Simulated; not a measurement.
Rows from a G0W0 calculation on CBrF3 (P2_1/c) (G0W0 on PBE, plane waves, PAW; PAW set soft_1; 2×2×2 mesh, 489 empty bands, screening to 72 eV, PAW set soft_1 files), in eV. Spin-orbit coupling is left out.

| row | k | band | start | Σx | Σc at the solution | Vxc |
| --- | --- | --- | --- | --- | --- | --- |
| A | Γ | v1 | -0.004 | -20.740 | 2.339 | -16.464 |
| B | Γ | c2 | 5.239 | -10.796 | -3.217 | -16.315 |
| C | (-0.500, -0.500, 0.000) | c1 | 5.276 | -10.751 | -3.220 | -16.250 |
| D | (-0.500, -0.500, 0.000) | v1 | 0.046 | -20.649 | 2.308 | -16.413 |
| E | Γ | c1 | 4.962 | -10.196 | -3.134 | -15.536 |
| F | Γ | v2 | -0.021 | -20.433 | 2.300 | -16.198 |

Q: Work out each quasiparticle level and how far it moved.

The quasiparticle equation reads E = start + Σx + Σc(E) − Vxc.

| row | E (eV) | shift (eV) |
| --- | --- | --- |
| A | -1.941 | −1.937 |
| B | 7.541 | +2.302 |
| C | 7.554 | +2.279 |
| D | -1.882 | −1.928 |
| E | 7.168 | +2.206 |
| F | -1.955 | −1.934 |

Limits: not at the basis limit; no spin-orbit coupling; coarse k mesh.

Measured cost: 23 s on 1 × NVIDIA H100 80GB HBM3 (shared by up to 6 runs) with 2 threads of AMD EPYC 7R13 (Zen 3), shared host (G0W0, PBE, CBrF3, 20 atoms, k-mesh 2×2×2, cutoff 420 eV, 489 empty bands, screening cutoff 72 eV, contour deformation).

[Runs of the session that timed out or met a known fault of the program may be left out.]

[Cells called generated may have been cut or substituted from an entry of the Crystallography Open Database or the Materials Project.]

[Hosts, paths, dates, database ids (printed as entryN), source tags and the programs' standing remarks are cut or masked in the printed files.]
